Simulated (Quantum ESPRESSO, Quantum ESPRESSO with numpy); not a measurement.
## ZnS: gap against imposed strain, fitted and tested on a withheld row

The database entry behind the starting cell differs from later determinations by our own check (about 0.1 % short), so it need not match the best structure at ambient conditions.

System: ZnS, 1 Zn and 1 S in the cell. From the study “ZnS under biaxial strain, [111] free”.

Method: DFT PBE, scalar-relativistic, plane waves, GBRV ultrasoft pseudopotentials (Quantum ESPRESSO 7.5). Settings shared by all rows: cutoff 45 Ry, 8×8×8 k-mesh. Under compression the gap changes by +19 meV for each per cent of compression (line through 5 points, worst residual 4 meV). Under tension the gap changes by -113 meV for each per cent of tension (line through 5 points, worst residual 1 meV). The strain splits the valence top: the next level lies 86 meV below it at -1 % and 76 meV below it at +1 %. Without spin–orbit coupling, spacings that are not well above its splitting, and the hole masses, are not those of the real crystal. Semilocal functionals usually give gaps that are too small, and light masses that are too light along with them.

In-plane strain imposed, axis [111] free.

Results; the value marked ? is withheld:

```csv
imposed strain,gap (eV)
-0.02,2.0583
-0.015,2.0553
-0.01,?
-0.005,2.0366
0,2.0209
0.005,1.9637
0.01,1.9071
0.015,1.8511
0.02,1.7959
```

**Question.** Choose a law, fit it, and give the withheld gap (imposed strain = -0.01).

**Law.** Strain of this kind splits degenerate edges, and another branch bounds the gap on each side of zero, so two straight lines meet in a kink at x = 0, where x is the imposed strain. In symbols, E_g = c0 + c1 min(x, 0) + c2 max(x, 0), with gap in eV.

**Fit.** Least squares on 8 rows gives c0 = 2.02263, c1 = -1.95884 and c2 = -11.4101.

```csv
imposed strain,computed,fit,computed − fit
-0.02,2.0583,2.06181,-0.00351
-0.015,2.0553,2.05201,0.00329
-0.005,2.0366,2.03242,0.00418
0,2.0209,2.02263,-0.00173
0.005,1.9637,1.96558,-0.00188
0.01,1.9071,1.90853,-0.00143
0.015,1.8511,1.85148,-0.00038
0.02,1.7959,1.79443,0.00147
```

The gap moves by 19.6 meV for each per cent of compression and by -114 meV for each per cent of tension.

**Prediction.** At imposed strain = -0.01 the law predicts 2.04222 eV. The computed value is 2.0478 eV, 0.00558 above the prediction (0.3 % of it). The row lies between fitted rows, so this is an interpolation. The miss is 2.2 times the rms residual of the fit, 0.00254.

Measured cost of this study's runs, whether or not they are used above (Quantum ESPRESSO's pw.x, PBE, ZnS, 2 atoms, cutoff 45 Ry), all on 4 MPI ranks of Arm Neoverse V2, shared host:

| run | k-mesh | dense mesh | runs | wall time |
| --- | --- | --- | --- | --- |
| SCF | 6×6×6 | – | 1 | 2.6 s |
| cell relaxation | 8×8×8 | – | 1 | 17 s |
| SCF | 8×8×8 | – | 2 | 4 to 4.6 s each |
| relaxation of atoms | 8×8×8 | – | 16 | 6.6 to 28 s each |
| states at fixed density | 10×10×10 | 10×10×10 | 1 | 6.5 s |
| bands at fixed density | – | – | 18 | 3.5 to 6.7 s each |
| states at fixed density | 12×12×12 | 12×12×12 | 8 | 9.8 to 11 s each |

Each time is that of one step. Some steps read the files of earlier runs, which need not all be listed here.

[Launcher and loader lines and one remark on files are left out of these logs.]

[Logs are printed without paths, hosts, clocks, repeated set-up lines and the standing remarks that a program may print on its own settings, such as how far it seeks lower states.]

[Hosts, paths, dates, database ids (printed as entryN), source tags and the programs' standing remarks are cut or masked in the printed files.]
